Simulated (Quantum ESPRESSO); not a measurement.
**Cl K ELNES/XANES of TiCl3 (P-31m) from DFT**

Aim: the near-edge shape at the Cl K edge of TiCl3 (P-31m), and what the core hole does to it.

Program: Quantum ESPRESSO 7.5. Level of theory: X-ray absorption near-edge structure, plane-wave PAW PBEsol, one-electron final states by a Lanczos continued fraction. Results are calculated unless marked as measured.

### Step 1. The structure

It takes space group P-31m (No. 162, trigonal). Conventional cell: a = 6.138 Å, b = 6.138 Å, c = 6.350 Å, α = 90.00°, β = 90.00°, γ = 120.00°. Nearest to Ti lie 6 Cl at 2.43 Å. Nearest to Cl lie 2 Ti at 2.43 Å. Farther neighbours and most contacts between anions are not listed.

### Step 2. The field without a hole

The ground state comes first: it tells whether the system has a gap, which decides how the excited electron is treated.

The PAW data sets are made with ld1.x, with reconstruction data.

Input file scf.in:

```
&control
   calculation='scf', prefix='x', pseudo_dir='../pp', outdir='tmp', tprnfor=.true.
/
&system
   ibrav=0, nat=8, ntyp=3, nbnd=40
   ecutwfc=52, ecutrho=560
   occupations='smearing', smearing='mv', degauss=0.015
/
&electrons
   conv_thr=8.0e-08, electron_maxstep=120
   mixing_beta=0.5
/
ATOMIC_SPECIES
Ti 1.0 Ti.pbesol-spn-kjpaw.UPF
Cl3 1.0 Cl.pbesol-nl-kjpaw.UPF
Cl 1.0 Cl.pbesol-nl-kjpaw.UPF
CELL_PARAMETERS angstrom
  6.13847673 0.00000000 0.00000000
  -3.06923837 5.31607679 0.00000000
  0.00000000 0.00000000 6.35003800
ATOMIC_POSITIONS crystal
Ti   0.33333333 0.66666667 0.00000000
Ti   0.66666667 0.33333333 0.00000000
Cl3  0.00000000 0.64304001 0.22192900
Cl   0.64304001 0.00000000 0.22192900
Cl   0.35695999 0.00000000 0.77807100
Cl   0.00000000 0.35695999 0.77807100
Cl   0.35695999 0.35695999 0.22192900
Cl   0.64304001 0.64304001 0.77807100
K_POINTS automatic
5 5 4 0 0 0
```

Started as:

```sh
$ OMP_NUM_THREADS=1 mpirun --oversubscribe --bind-to none -np 4 pw.x -nk 4 -in scf.in > scf.out
```

The program printed:

```text
     [... banner and references ...]
using ibrav=0 with symmetry is DISCOURAGED, use correct ibrav instead

     G-vector sticks info
     --------------------

     Using Slab Decomposition

     bravais-lattice index     =            0
     lattice parameter (alat)  =      11.6000  a.u.
     unit-cell volume          =    1398.3787 (a.u.)^3
     number of atoms/cell      =            8
     number of atomic types    =            3
     number of electrons       =        66.00
     number of Kohn-Sham states=           40
     kinetic-energy cutoff     =      52.0000  Ry
     charge density cutoff     =     560.0000  Ry
     scf convergence threshold =      8.0E-08
     mixing beta               =       0.5000
     number of iterations used =            8  plain     mixing
     Exchange-correlation= SLA  PW   PSX  PSC
                           (   1   4  10   8   0   0   0)

     celldm(1)=  11.600040  celldm(2)=   0.000000  celldm(3)=   0.000000
     celldm(4)=   0.000000  celldm(5)=   0.000000  celldm(6)=   0.000000

     crystal axes: (cart. coord. in units of alat)
               a(1) = (   1.000000   0.000000   0.000000 )
               a(2) = (  -0.500000   0.866025   0.000000 )
               a(3) = (   0.000000   0.000000   1.034465 )

     reciprocal axes: (cart. coord. in units 2 pi/alat)
               b(1) = (  1.000000  0.577350 -0.000000 )
               b(2) = (  0.000000  1.154701  0.000000 )
               b(3) = (  0.000000 -0.000000  0.966683 )

     PseudoPot. #1 for Ti:     Pseudo is Projector augmented-wave + core cor, Zval = 12.0

     PseudoPot. #2 for Cl:     Pseudo is Projector augmented-wave + core cor, Zval =  7.0

     PseudoPot. #3 for Cl:     Pseudo is Projector augmented-wave + core cor, Zval =  7.0

     atomic species   valence    mass     pseudopotential
     Ti               12.00     1.00000     Ti( 1.00)
     Cl3               7.00     1.00000     Cl( 1.00)
     Cl                7.00     1.00000     Cl( 1.00)

      2 Sym. Ops. (no inversion) found

   Cartesian axes

     site n.     atom                  positions (alat units)
         1        Ti     tau(   1) = (  -0.0000000   0.5773503   0.0000000  )
         2        Ti     tau(   2) = (   0.5000000   0.2886751   0.0000000  )
         3        Cl3    tau(   3) = (  -0.3215200   0.5568890   0.2295777  )
         4        Cl     tau(   4) = (   0.6430400   0.0000000   0.2295777  )
         5        Cl     tau(   5) = (   0.3569600   0.0000000   0.8048870  )
         6        Cl     tau(   6) = (  -0.1784800   0.3091364   0.8048870  )
         7        Cl     tau(   7) = (   0.1784800   0.3091364   0.2295777  )
         8        Cl     tau(   8) = (   0.3215200   0.5568890   0.8048870  )

     number of k points=    33  Marzari-Vanderbilt smearing, width (Ry)=  0.0150
                       cart. coord. in units 2pi/alat
        k(    1) = (   0.0000000   0.0000000   0.0000000), wk =   0.0200000
        k(    2) = (   0.0000000   0.0000000   0.2416709), wk =   0.0400000
        k(    3) = (   0.0000000   0.0000000  -0.4833417), wk =   0.0200000
        k(    4) = (   0.0000000   0.2309401   0.0000000), wk =   0.0800000
        k(    5) = (   0.0000000   0.2309401   0.2416709), wk =   0.0800000
[...]
k(   31) = (   0.6000000   0.1154701   0.2416709), wk =   0.0400000
        k(   32) = (  -0.6000000  -0.1154701   0.2416709), wk =   0.0400000
        k(   33) = (   0.6000000   0.1154701  -0.4833417), wk =   0.0400000

     Dense  grid:   313027 G-vectors     FFT dimensions: (  90,  90,  96)

     Smooth grid:    70819 G-vectors     FFT dimensions: (  54,  54,  60)

     Initial potential from superposition of free atoms

     starting charge      65.9972, renormalised to      66.0000
     Starting wfcs are   44 randomized atomic wfcs
     Checking if some PAW data can be deallocated...

     per-process dynamical memory:   221.7 Mb

     Self-consistent Calculation

     iteration #  1     ecut=    52.00 Ry     beta= 0.50
     Davidson diagonalization with overlap
     ethr =  1.00E-02,  avg # of iterations =  2.0

     Threshold (ethr) on eigenvalues was too large:
     Diagonalizing with lowered threshold

     Davidson diagonalization with overlap
     ethr =  3.30E-04,  avg # of iterations =  4.0

     total energy              =    -831.89782573 Ry
     estimated scf accuracy    <       0.24014138 Ry

     iteration #  2     ecut=    52.00 Ry     beta= 0.50
     Davidson diagonalization with overlap
     ethr =  3.64E-04,  avg # of iterations =  3.2

     total energy              =    -831.90610742 Ry
     estimated scf accuracy    <       0.33768506 Ry

     iteration #  3     ecut=    52.00 Ry     beta= 0.50
     Davidson diagonalization with overlap
     ethr =  3.64E-04,  avg # of iterations =  2.4

     total energy              =    -831.97533566 Ry
     estimated scf accuracy    <       0.01570956 Ry

     iteration #  4     ecut=    52.00 Ry     beta= 0.50
     Davidson diagonalization with overlap
     ethr =  2.38E-05,  avg # of iterations =  3.9

     total energy              =    -831.97694116 Ry
     estimated scf accuracy    <       0.00362885 Ry

     iteration #  5     ecut=    52.00 Ry     beta= 0.50
[...]
total energy              =    -831.97768108 Ry
     estimated scf accuracy    <       0.00024319 Ry

     iteration #  6     ecut=    52.00 Ry     beta= 0.50
[...]
total energy              =    -831.97768769 Ry
     estimated scf accuracy    <       0.00006955 Ry

     iteration #  7     ecut=    52.00 Ry     beta= 0.50
[...]
total energy              =    -831.97770537 Ry
     estimated scf accuracy    <       0.00000429 Ry

     iteration #  8     ecut=    52.00 Ry     beta= 0.50
     Davidson diagonalization with overlap
     ethr =  6.50E-09,  avg # of iterations =  3.8

     total energy              =    -831.97770536 Ry
     estimated scf accuracy    <       0.00000264 Ry

     iteration #  9     ecut=    52.00 Ry     beta= 0.50
     Davidson diagonalization with overlap
     ethr =  4.01E-09,  avg # of iterations =  2.4

     total energy              =    -831.97770562 Ry
     estimated scf accuracy    <       0.00000012 Ry

     iteration # 10     ecut=    52.00 Ry     beta= 0.50
     Davidson diagonalization with overlap
     ethr =  1.83E-10,  avg # of iterations =  4.5

     End of self-consistent calculation

          k = 0.0000 0.0000 0.0000 (  8805 PWs)   bands (ev):

   -53.6038 -53.5980 -30.0240 -30.0240 -29.9787 -29.9787 -29.8724 -29.8553
   -12.1615 -11.4344 -11.2934 -11.2934 -11.2674 -11.2674  -1.6104  -1.5381
    -0.8197  -0.8197  -0.7521  -0.7521  -0.4159  -0.3242  -0.3242   0.0758
     0.2878   0.2878   0.8468   1.1743   1.1743   1.3570   1.5848   1.5848
     4.7969   4.7969   4.8137   4.9044   5.0851   5.0851   6.4784   6.4785

     [... bands of 32 further k-points ...]

     the Fermi energy is     4.6275 ev

!    total energy              =    -831.97770567 Ry
     total all-electron energy =     -8942.129734 Ry
     estimated scf accuracy    <          9.9E-09 Ry
     smearing contrib. (-TS)   =      -0.00864833 Ry
     internal energy E=F+TS    =    -831.96905734 Ry

     The total energy is F=E-TS. E is the sum of the following terms:
     one-electron contribution =    -255.73359707 Ry
     hartree contribution      =     148.89398712 Ry
     xc contribution           =     -77.30079996 Ry
     ewald contribution        =    -232.28081169 Ry
     one-center paw contrib.   =    -415.54783574 Ry

     convergence has been achieved in  10 iterations

     Forces acting on atoms (cartesian axes, Ry/au):

     atom    1 type  1   force =     0.00000075   -0.00000063   -0.00000002
     atom    2 type  1   force =     0.00000017   -0.00000097   -0.00000002
     atom    3 type  2   force =     0.00155443   -0.00269236   -0.00951908
     atom    4 type  3   force =    -0.00310954    0.00000043   -0.00951915
     atom    5 type  3   force =     0.00310984    0.00000017    0.00951925
     atom    6 type  3   force =    -0.00155499    0.00269332    0.00951891
     atom    7 type  3   force =     0.00155440    0.00269315   -0.00951915
     atom    8 type  3   force =    -0.00155507   -0.00269311    0.00951925

     Total force =     0.024530     Total SCF correction =     0.000234

     XML data file, charge density, pseudopotentials, collected wavefunctions

=------------------------------------------------------------------------------=
   JOB DONE.
=------------------------------------------------------------------------------=
```

It took 93 s on 4 MPI ranks of Arm Neoverse V1, shared host; peak memory 0.48 GiB; 6.2 min of CPU time.

Absorbing atoms carry a label of their own (element plus a letter or digit), as the spectrum program needs them as separate species.

The mesh shows no gap, so the system is treated as a metal and the core electron is put at the Fermi level (neutral cell).

### Step 3. Spectrum without a core hole, Cl atom 3

Without a hole the spectrum is the empty density of states of the right symmetry on the absorber, weighted by matrix elements. It needs only the small cell and serves as the baseline.

The absorber has 2 Ti at 2.43 Å (bent, 94°, site symmetry m).

Input file xspectra.in:

```
&input_xspectra
   calculation='xanes_dipole', edge='K'
   prefix='x', outdir='tmp', xiabs=2, xe0=4.6275
   xonly_plot=.false., x_save_file='xanes.sav'
   xniter=3000, xcheck_conv=20, xerror=0.005
   xcoordcrys=.false., xepsilon(1)=1, xepsilon(2)=0, xepsilon(3)=0
/
&plot
   xnepoint=413, xemin=-10, xemax=45, terminator=.true., cut_occ_states=.true.
   xgamma=0.4
/
&pseudos
   filecore='../Cl.wfc'
/
&cut_occ
   cut_desmooth=0.1, cut_stepl=0.05, cut_stepu=0.05, cut_ierror=1e-5
/
6 6 5 0 0 0
```

Started as:

```sh
$ OMP_NUM_THREADS=1 mpirun --oversubscribe --bind-to none -np 4 xspectra.x -nk 4 -in xspectra.in > xspectra.out
```

The program printed:

```text
     [... banner and references ...]
Reading input_file

     calculation: xanes_dipole

     xepsilon  [cartesian coordinates]:   1.000000   0.000000   0.000000

     xonly_plot: FALSE
        => complete calculation: Lanczos + spectrum plot

     filecore (core-wavefunction file): ../Cl.wfc

     main plot parameters:
        cut_occ_states: TRUE
        gamma_mode:  constant
        -> using xgamma [eV]:  0.40
        xemin [eV]: -10.00
        xemax [eV]:  45.00
        xnepoint:  413
        xe0 [eV]:   4.627500 (energy zero read in input file)

[...]
Results of STEP 1 successfully written in x_save_file
     x_save_file name:
     ->  xanes.sav
     x_save_file version:  2

     ... End STEP 1 ...

     ... Begin STEP 2 ...

     The spectrum is calculated using the following parameters:
        xe0 [eV]:    4.6275
        the occupied states are elimintate from the spectrum
        xemin [eV]: -10.00
        xemax [eV]:  45.00
        xnepoint:  413
        constant broadening parameter [eV]:    0.400
        Core level energy [eV]:  -2822.
         (from electron binding energy of neutral atoms in X-ray data booklet)

     Cross-section successfully written in xanes.dat

     ... End STEP 2 ...

                                END JOB XSpectra
```

It took 9.9 min on 4 MPI ranks; peak memory 0.39 GiB.

The Cl K spectrum, Cl atom 3, no core hole (energy from the energy zero of the input (xe0, at the border of filled and empty states); intensity scaled to a mean of 1 over the first 20 eV; the points at xe0, where the cut of filled states can leave a spike, are interpolated; polarised curves are means over the symmetry-equivalent atoms):

| E (eV) | isotropic | ε ⊥ c | ε ∥ c |
| --- | --- | --- | --- |
| -2.0 | 0.07 | 0.07 | 0.06 |
| -1.4 | 0.10 | 0.11 | 0.09 |
| -0.8 | 0.18 | 0.19 | 0.16 |
| -0.2 | 0.52 | 0.56 | 0.43 |
| 0.4 | 1.00 | 1.08 | 0.84 |
| 1.0 | 0.68 | 0.71 | 0.61 |
| 1.6 | 1.38 | 1.46 | 1.22 |
| 2.2 | 1.24 | 1.21 | 1.30 |
| 2.8 | 0.39 | 0.38 | 0.40 |
| 3.4 | 0.22 | 0.22 | 0.22 |
| 4.0 | 0.20 | 0.19 | 0.20 |
| 4.6 | 0.26 | 0.25 | 0.26 |
| 5.2 | 0.42 | 0.41 | 0.46 |
| 5.8 | 0.76 | 0.73 | 0.83 |
| 6.4 | 1.11 | 1.03 | 1.27 |
| 7.0 | 1.28 | 1.13 | 1.58 |
| 7.6 | 1.38 | 1.25 | 1.62 |
| 8.2 | 1.65 | 1.63 | 1.68 |
| 8.8 | 1.86 | 1.98 | 1.62 |
| 9.4 | 2.13 | 2.33 | 1.73 |
| 10.0 | 1.73 | 1.86 | 1.46 |
| 10.6 | 1.13 | 1.21 | 0.97 |
| 11.2 | 0.78 | 0.85 | 0.63 |
| 11.8 | 0.78 | 0.85 | 0.63 |
| 12.4 | 0.80 | 0.86 | 0.67 |
| 13.0 | 0.77 | 0.82 | 0.67 |
| 13.6 | 0.76 | 0.74 | 0.79 |
| 14.2 | 0.73 | 0.70 | 0.78 |
| 14.8 | 0.80 | 0.75 | 0.90 |
| 15.4 | 0.87 | 0.76 | 1.08 |
| 16.0 | 1.01 | 0.81 | 1.40 |
| 16.6 | 1.07 | 0.93 | 1.36 |
| 17.2 | 1.10 | 1.04 | 1.23 |
| 17.8 | 1.15 | 1.13 | 1.20 |
| 18.4 | 1.20 | 1.25 | 1.10 |
| 19.0 | 1.26 | 1.34 | 1.10 |
| 19.6 | 1.18 | 1.25 | 1.02 |
| 20.2 | 1.22 | 1.31 | 1.04 |
| 20.8 | 1.32 | 1.38 | 1.21 |
| 21.4 | 1.30 | 1.30 | 1.29 |
| 22.0 | 1.25 | 1.22 | 1.31 |
| 22.6 | 1.12 | 1.07 | 1.22 |
| 23.2 | 1.09 | 1.03 | 1.21 |
| 23.8 | 1.02 | 1.01 | 1.04 |
| 24.4 | 0.98 | 1.01 | 0.93 |
| 25.0 | 1.01 | 1.06 | 0.91 |
| 25.6 | 0.97 | 1.02 | 0.88 |
| 26.2 | 0.91 | 0.93 | 0.87 |
| 26.8 | 0.94 | 0.94 | 0.93 |
| 27.4 | 0.98 | 0.96 | 1.02 |
| 28.0 | 0.96 | 0.93 | 1.03 |
| 28.6 | 1.07 | 1.02 | 1.16 |
| 29.2 | 1.11 | 1.03 | 1.26 |
| 29.8 | 1.18 | 1.08 | 1.37 |
| 30.4 | 1.10 | 1.02 | 1.24 |
| 31.0 | 1.06 | 0.99 | 1.20 |
| 31.6 | 1.09 | 1.03 | 1.20 |

Main maxima below 24 eV (height): 0.4 eV (1.00), 1.9 eV (1.86), 9.4 eV (2.14), 19.0 eV (1.26) and 21.0 eV (1.35). A K edge sees empty p states; the first features are Cl p mixed into the empty d states of the Ti neighbours, and the broad ones above probably into the cations' higher empty bands.

### Step 4. Another broadening

The final state's lifetime shortens with energy, so measured features broaden above the edge; the saved Lanczos coefficients are redrawn with a width that grows.

Input file xspectra_plot.in:

```
&input_xspectra
   calculation='xanes_dipole', edge='K'
   prefix='x', outdir='tmp', xiabs=2, xe0=4.6275
   xonly_plot=.true., x_save_file='xanes.sav'
   xniter=3000, xcheck_conv=20, xerror=0.005
   xcoordcrys=.false., xepsilon(1)=1, xepsilon(2)=0, xepsilon(3)=0
/
&plot
   xnepoint=413, xemin=-10, xemax=45, terminator=.true., cut_occ_states=.true.
   gamma_mode='variable', gamma_energy(1)=4, gamma_energy(2)=25, gamma_value(1)=0.32, gamma_value(2)=2.5
/
&pseudos
   filecore='../Cl.wfc'
/
&cut_occ
   cut_desmooth=0.1, cut_stepl=0.05, cut_stepu=0.05, cut_ierror=1e-5
/
6 6 5 0 0 0
```

Started as:

```sh
$ OMP_NUM_THREADS=1 xspectra.x -in xspectra_plot.in > xspectra_plot.out
```

The program printed:

```text
     [... banner and references ...]
Reading input_file
     -------------------------------------------------------------------------

     calculation: xanes_dipole

     xonly_plot: TRUE
        => only the spectrum plot

     main plot parameters:
        cut_occ_states: TRUE
        gamma_mode:  variable
        -> first, constant up to point ( 4.00, 0.32) [eV]
        -> then, linear up to point (25.00, 2.50) [eV]
        -> finally, constant up to xemax
        xemin [eV]: -10.00
        xemax [eV]:  45.00
        xnepoint:  413
[...]
xemin [eV]: -10.00
        xemax [eV]:  45.00
        xnepoint:  413
        energy-dependent broadening parameter:
         -> first, constant up to point ( 4.00, 0.32) [eV]
         -> then, linear up to point (25.00, 2.50) [eV]
         -> finally, constant up to xemax
        Core level energy [eV]:  -2822.
         (from electron binding energy of neutral atoms in X-ray data booklet)

     Cross-section successfully written in xanes.dat

     -------------------------------------------------------------------------
                                END JOB XSpectra
     -------------------------------------------------------------------------
[key lines of the parts left out:]
Fermi level [eV]:   4.9877
```

Elapsed: 9 s, on 1 MPI rank; peak memory 0.05 GiB.

With a Lorentzian half width 0.32 eV up to 4 eV, rising linearly to 2.5 eV at 25 eV, the maxima are 0.4 eV (1.13), 1.9 eV (2.27), 9.2 eV (1.74) and 20.4 eV (1.15).

### Step 5. Cell without a hole, the energy reference

The photon energy needs a difference of total energies, so the cell and mesh of the coming hole run are first run without a hole.

Input file scf.in:

```
&control
   calculation='scf', prefix='x', pseudo_dir='../pp', outdir='tmp', tprnfor=.true.
/
&system
   ibrav=0, nat=8, ntyp=2, nbnd=40
   ecutwfc=52, ecutrho=560
   occupations='smearing', smearing='mv', degauss=0.015
/
&electrons
   conv_thr=8.0e-08, electron_maxstep=120
   mixing_beta=0.5
/
ATOMIC_SPECIES
Ti 1.0 Ti.pbesol-spn-kjpaw.UPF
Cl 1.0 Cl.pbesol-nl-kjpaw.UPF
CELL_PARAMETERS angstrom
  3.06923837 -5.31607679 0.00000000
  -3.06923837 -5.31607679 0.00000000
  0.00000000 0.00000000 -6.35003800
ATOMIC_POSITIONS crystal
Ti   0.66666667 0.66666667 0.00000000
Ti   0.33333333 0.33333333 0.00000000
Cl   0.35695999 0.00000000 0.77807100
Cl   0.64304001 0.35695999 0.77807100
Cl   0.35695999 0.64304001 0.22192900
Cl   0.64304001 0.00000000 0.22192900
Cl   0.00000000 0.64304001 0.77807100
Cl   0.00000000 0.35695999 0.22192900
K_POINTS automatic
5 5 4 0 0 0
```

Started as:

```sh
$ OMP_NUM_THREADS=1 mpirun --oversubscribe --bind-to none -np 4 pw.x -nk 4 -in scf.in > scf.out
```

The program printed:

```text
     [... banner and references ...]
[banner, memory and clock lines left out]
using ibrav=0 with symmetry is DISCOURAGED, use correct ibrav instead

     G-vector sticks info

     bravais-lattice index     =            0
     lattice parameter (alat)  =      11.6000  a.u.
     unit-cell volume          =    1398.3787 (a.u.)^3
     number of atoms/cell      =            8
     number of atomic types    =            2
[...]
atom    1 type  1   force =    -0.00000000   -0.00000000    0.00000000
     atom    2 type  1   force =     0.00000000    0.00000000    0.00000000
     atom    3 type  2   force =     0.00155782   -0.00269823   -0.00953042
[...]
atom    7 type  2   force =     0.00155782    0.00269823   -0.00953042
     atom    8 type  2   force =    -0.00155782   -0.00269823    0.00953042

     Total force =     0.024560     Total SCF correction =     0.000386

     XML data file, charge density, pseudopotentials, collected wavefunctions
[key lines of the parts left out:]
!    total energy              =    -831.97770556 Ry
the Fermi energy is     4.6274 ev
convergence has been achieved in  10 iterations
```

Run time: 60 s. Hardware: 4 MPI ranks; peak memory 0.45 GiB; 4 min of CPU time.

Reference energy: -121663.873 eV with the cores included.

(Continued in part 2 of 4.)

[Banner, clock and machine lines of the logs are left out without a mark of their own.]

[Logs are printed without paths, hosts, clocks, repeated set-up lines and the standing remarks that a program may print on its own settings, such as how far it seeks lower states.]

[Hosts, paths, dates, database ids (printed as entryN), source tags and the programs' standing remarks are cut or masked in the printed files.]

[Lists of maxima count a maximum above −3 eV only where it reaches 4 % of the highest in the window and stands out from its surroundings by 2 % of it (1.5 % where it reaches 55 %); shoulders and weaker maxima are passed over, and of the rest the first, up to two pre-edge ones and the few strongest are named.]
